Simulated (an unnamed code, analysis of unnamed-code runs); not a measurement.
## Moving an added hole between O sites in B2O3 (Cmc2_1)

Question: does an added hole stay on the O atom where it is started in B2O3 (Cmc2_1), and if so, how high is the barrier for a hop to another O site nearby? Model: a cell of 80 host atoms.

Main program and level: unnamed code; plane-wave PAW DFT, PBEsol+U; relaxation of all atoms of a supercell at fixed charge in a uniform background; PAW set soft_1.

## Step 1: The starting structure

The cell holds 80 atoms: 32 B and 48 O. Its edges and angles: a = 9.088 Å, b = 9.088 Å, c = 8.268 Å, α = 90.0°, β = 90.0°, γ = 61.2°. It derives from B2O3 (space group Cmc2_1). Nearest the centre at fractional (0.726, 0.419, 0.480): B73 at 0.83 Å, O49 at 1.19 Å, O56 at 1.19 Å, O68 at 2.09 Å, O80 at 2.13 Å, B44 at 2.20 Å, B52 at 2.25 Å, O70 at 2.43 Å.

Hubbard terms: O p 7.0 eV. They were chosen, not fitted, to curb self-interaction in the shells named, the trial site's among them. The two sites are O56 and O49. The cell's shortest repeat is 8.3 Å.

## Step 2: The cell without the carrier

The neutral cell is relaxed first, from small random displacements, so that bond lengths and moments with the carrier can be set beside those of a relaxed cell without it.

File neutral.relax/input.yaml:

```yaml
crystal:
  lattice:
    - [7.82436686, -4.62351441, 0.0]
    - [7.82436686, 4.62351441, 0.0]
    - [0.0, 0.0, 8.26785375]
  atoms:
    - { symbol: B, position: [0.003135, 0.161969, 0.283844] }
    - { symbol: B, position: [0.496865, 0.338031, 0.033844] }
    - { symbol: B, position: [0.161969, 0.003135, 0.033844] }
    - { symbol: B, position: [0.338031, 0.496865, 0.283844] }
    - { symbol: O, position: [0.377551, 0.122449, 0.250002] }
    - { symbol: O, position: [0.122449, 0.377551, 2.0e-06] }
    - { symbol: O, position: [0.460475, 0.330163, 0.209306] }
    - { symbol: O, position: [0.039525, 0.169837, 0.459306] }
    - { symbol: O, position: [0.330163, 0.460475, 0.459306] }
    - { symbol: O, position: [0.169837, 0.039525, 0.209306] }
    - { symbol: B, position: [0.003135, 0.161969, 0.783844] }
    - { symbol: B, position: [0.496865, 0.338031, 0.533844] }
    - { symbol: B, position: [0.161969, 0.003135, 0.533844] }
    - { symbol: B, position: [0.338031, 0.496865, 0.783844] }
    - { symbol: O, position: [0.377551, 0.122449, 0.750002] }
    - { symbol: O, position: [0.122449, 0.377551, 0.500002] }
    - { symbol: O, position: [0.460475, 0.330163, 0.709306] }
    - { symbol: O, position: [0.039525, 0.169837, 0.959306] }
    - { symbol: O, position: [0.330163, 0.460475, 0.959306] }
    - { symbol: O, position: [0.169837, 0.039525, 0.709306] }
    - { symbol: B, position: [0.003135, 0.661969, 0.283844] }
    - { symbol: B, position: [0.496865, 0.838031, 0.033844] }
    - { symbol: B, position: [0.161969, 0.503135, 0.033844] }
    - { symbol: B, position: [0.338031, 0.996865, 0.283844] }
    - { symbol: O, position: [0.377551, 0.622449, 0.250002] }
    - { symbol: O, position: [0.122449, 0.877551, 2.0e-06] }
    - { symbol: O, position: [0.460475, 0.830163, 0.209306] }
    - { symbol: O, position: [0.039525, 0.669837, 0.459306] }
    - { symbol: O, position: [0.330163, 0.960475, 0.459306] }
    - { symbol: O, position: [0.169837, 0.539525, 0.209306] }
    - { symbol: B, position: [0.003135, 0.661969, 0.783844] }
    - { symbol: B, position: [0.496865, 0.838031, 0.533844] }
    - { symbol: B, position: [0.161969, 0.503135, 0.533844] }
    - { symbol: B, position: [0.338031, 0.996865, 0.783844] }
    - { symbol: O, position: [0.377551, 0.622449, 0.750002] }
    - { symbol: O, position: [0.122449, 0.877551, 0.500002] }
    - { symbol: O, position: [0.460475, 0.830163, 0.709306] }
    - { symbol: O, position: [0.039525, 0.669837, 0.959306] }
    - { symbol: O, position: [0.330163, 0.960475, 0.959306] }
    - { symbol: O, position: [0.169837, 0.539525, 0.709306] }
    - { symbol: B, position: [0.503135, 0.161969, 0.283844] }
    - { symbol: B, position: [0.996865, 0.338031, 0.033844] }
    - { symbol: B, position: [0.661969, 0.003135, 0.033844] }
    - { symbol: B, position: [0.838031, 0.496865, 0.283844] }
    - { symbol: O, position: [0.877551, 0.122449, 0.250002] }
    - { symbol: O, position: [0.622449, 0.377551, 2.0e-06] }
    - { symbol: O, position: [0.960475, 0.330163, 0.209306] }
    - { symbol: O, position: [0.539525, 0.169837, 0.459306] }
    - { symbol: O, position: [0.830163, 0.460475, 0.459306] }
    - { symbol: O, position: [0.669837, 0.039525, 0.209306] }
    - { symbol: B, position: [0.503135, 0.161969, 0.783844] }
    - { symbol: B, position: [0.996865, 0.338031, 0.533844] }
    - { symbol: B, position: [0.661969, 0.003135, 0.533844] }
    - { symbol: B, position: [0.838031, 0.496865, 0.783844] }
    - { symbol: O, position: [0.877551, 0.122449, 0.750002] }
    - { symbol: O, position: [0.622449, 0.377551, 0.500002] }
    - { symbol: O, position: [0.960475, 0.330163, 0.709306] }
    - { symbol: O, position: [0.539525, 0.169837, 0.959306] }
    - { symbol: O, position: [0.830163, 0.460475, 0.959306] }
    - { symbol: O, position: [0.669837, 0.039525, 0.709306] }
    - { symbol: B, position: [0.503135, 0.661969, 0.283844] }
    - { symbol: B, position: [0.996865, 0.838031, 0.033844] }
    - { symbol: B, position: [0.661969, 0.503135, 0.033844] }
    - { symbol: B, position: [0.838031, 0.996865, 0.283844] }
    - { symbol: O, position: [0.877551, 0.622449, 0.250002] }
    - { symbol: O, position: [0.622449, 0.877551, 2.0e-06] }
    - { symbol: O, position: [0.960475, 0.830163, 0.209306] }
    - { symbol: O, position: [0.539525, 0.669837, 0.459306] }
    - { symbol: O, position: [0.830163, 0.960475, 0.459306] }
    - { symbol: O, position: [0.669837, 0.539525, 0.209306] }
    - { symbol: B, position: [0.503135, 0.661969, 0.783844] }
    - { symbol: B, position: [0.996865, 0.838031, 0.533844] }
    - { symbol: B, position: [0.661969, 0.503135, 0.533844] }
    - { symbol: B, position: [0.838031, 0.996865, 0.783844] }
    - { symbol: O, position: [0.877551, 0.622449, 0.750002] }
    - { symbol: O, position: [0.622449, 0.877551, 0.500002] }
    - { symbol: O, position: [0.960475, 0.830163, 0.709306] }
    - { symbol: O, position: [0.539525, 0.669837, 0.959306] }
    - { symbol: O, position: [0.830163, 0.960475, 0.959306] }
    - { symbol: O, position: [0.669837, 0.539525, 0.709306] }
basis:
  ecutwfc: 420
  xc_grid: 2
hamiltonian:
  xc: pbesol
  hubbard:
    sites: [{ species: O, l: p, u_eff: 7.0 }]
    projectors: ortho-atomic
  pseudopotentials: { kind: paw, paw: { folder: soft_1 }, xc_functional: pbe }
kpoints:
  mp_grid: { grid: [1, 1, 1] }
scf:
  occupations: { method: fermi_dirac, width: 0.01 }
  max_iter: 120
  lower_state_search: "off"
output:
  forces: true
relax:
  f_tol: 0.02
  max_steps: 70
  random_displacement: { amplitude: 0.04, seed: 6747 }
checkpoint:
  write: "../neutral.relax.run"
  compress: false
  write_wavefunctions: true
  write_every: 100000
```

On the command line:

```sh
$ dft run input.yaml --threads 8 --pin off --max-ram 18841MiB --backend cpu --events-out ev --progress --plain --runs-dir out
```

Numbers of over 12 decimals in the logs are rounded to 6 here.

Output:

```text
[... repeated set-up lines and file paths are left out, and long positions are rounded to six places ...]
Engine: dft, aarch64-unknown-linux-gnu
Pseudopotentials: kind: paw
Pseudopotential: B, paw, valence charge 3, recommended cutoff 420 eV (normal), soft_1/B.paw
Pseudopotential: O, paw, valence charge 6, recommended cutoff 420 eV (normal), soft_1/O.paw
Functional definition: PBEsol
  exchange = pbesol_x
  correlation = pbesol_c
Crystal: 80 atoms, lattice volume = 598.197 Å³
Basis set: ecut = 420 eV, 11727 PW (Γ), exchange–correlation on 128×128×120 points (8 copies of the dense FFT grid, shifted against one another)
Bands: 272, of which v1, the nominal top of the filled ones, is band 192 counted from 1 (191 counted from 0)
Symmetry: 1 space group operations
k-points: 1
Non-local potential: B, projectors of the file, l = 0: 2, l = 1: 2, l = 2: 1
Non-local potential: O, projectors of the file, l = 0: 2, l = 1: 2, l = 2: 1
PAW form: soft (Blöchl's): semilocal exchange-correlation on the pseudo side does not see the compensation charge
PAW frozen core: B, regenerated for the run's functional, and the local potential with it (the file was generated under x = pbe(κ = 0.804, μ = 0.219515), c = pbe(β = 0.066725))
PAW frozen core: O, regenerated for the run's functional, and the local potential with it (the file was generated under x = pbe(κ = 0.804, μ = 0.219515), c = pbe(β = 0.066725))
PAW one-centre angular grid: B, 110 points (default); XC on 64 Gauss nodes
PAW one-centre angular grid: O, 110 points (default); XC on 64 Gauss nodes
[...]
atom  49  O     -0.00009368    -0.00080669    -0.00019701
  [... 2 atoms left out ...]
  atom  52  B      0.00068161    -0.00269971    -0.00009305
  [... 3 atoms left out ...]
  atom  56  O      0.00056719     0.00064942    -0.00013301
  [... 11 atoms left out ...]
  atom  68  O      0.00049871    -0.00022231     0.00051857
  [... 1 atom left out ...]
  atom  70  O      0.00013096    -0.00016154     0.00026064
  [... 2 atoms left out ...]
  atom  73  B     -0.00044411    -0.00202640    -0.00100840
[...]
atom  80  O     -0.00109526     0.00059036     0.00078513
  max |Σ_I F_I| component: 9.65e-5 eV/Å
--- Band table (eV) ---
  k-point 0: bands = ["-16.1776", "-15.8159", "-15.2573", "-15.2572", [... 264 left out ...] "19.3245", "19.3246", "19.3475", "19.3476"]
Occupation matrices written to <dir>
--- Relaxed structure (5 steps of the walk, 5 accepted, 0 SCFs on fresh bases) ---
  F+E_penalty+E_count = -31737.25501073 eV   max|allowed force component| = 3.307e-3 eV/Å
  atoms:
    - { symbol: B, position: [0.005711, 0.161421, 0.283380] }
    - { symbol: B, position: [0.495525, 0.337166, 0.033384] }
[...]
- { symbol: O, position: [0.043853, 0.170234, 0.457007] }
[...]
- { symbol: B, position: [0.495512, 0.337175, 0.533392] }
[...]
- { symbol: B, position: [0.838472, 0.494213, 0.283388] }
[...]
- { symbol: O, position: [0.829672, 0.456066, 0.457014] }
[...]
- { symbol: B, position: [0.995481, 0.337208, 0.533386] }
    [... 3 atoms left out ...]
    - { symbol: O, position: [0.615908, 0.384002, 0.504991] }
    [... 11 atoms left out ...]
    - { symbol: O, position: [0.543840, 0.670225, 0.457011] }
    [... 1 atom left out ...]
    - { symbol: O, position: [0.671502, 0.542574, 0.207012] }
    [... 2 atoms left out ...]
    - { symbol: B, position: [0.662703, 0.504423, 0.533394] }
    [... 6 atoms left out ...]
    - { symbol: O, position: [0.671520, 0.542588, 0.707008] }
[key lines of the parts left out:]
SCF converged after 5 iterations
Free energy (F): -31737.255011 eV
Fermi energy:    9.018472 eV
```

Wall time 11 s (8 threads of Arm Neoverse V2, shared host); peak memory 0.84 GiB.

The largest displacement from an ideal site is 0.079 Å.

(Continued in part 2 of 3.)

[Logs are printed without paths, hosts, clocks, repeated set-up lines and the standing remarks that a program may print on its own settings, such as how far it seeks lower states.]

[Hosts, paths, dates, database ids (printed as entryN), source tags and the programs' standing remarks are cut or masked in the printed files.]
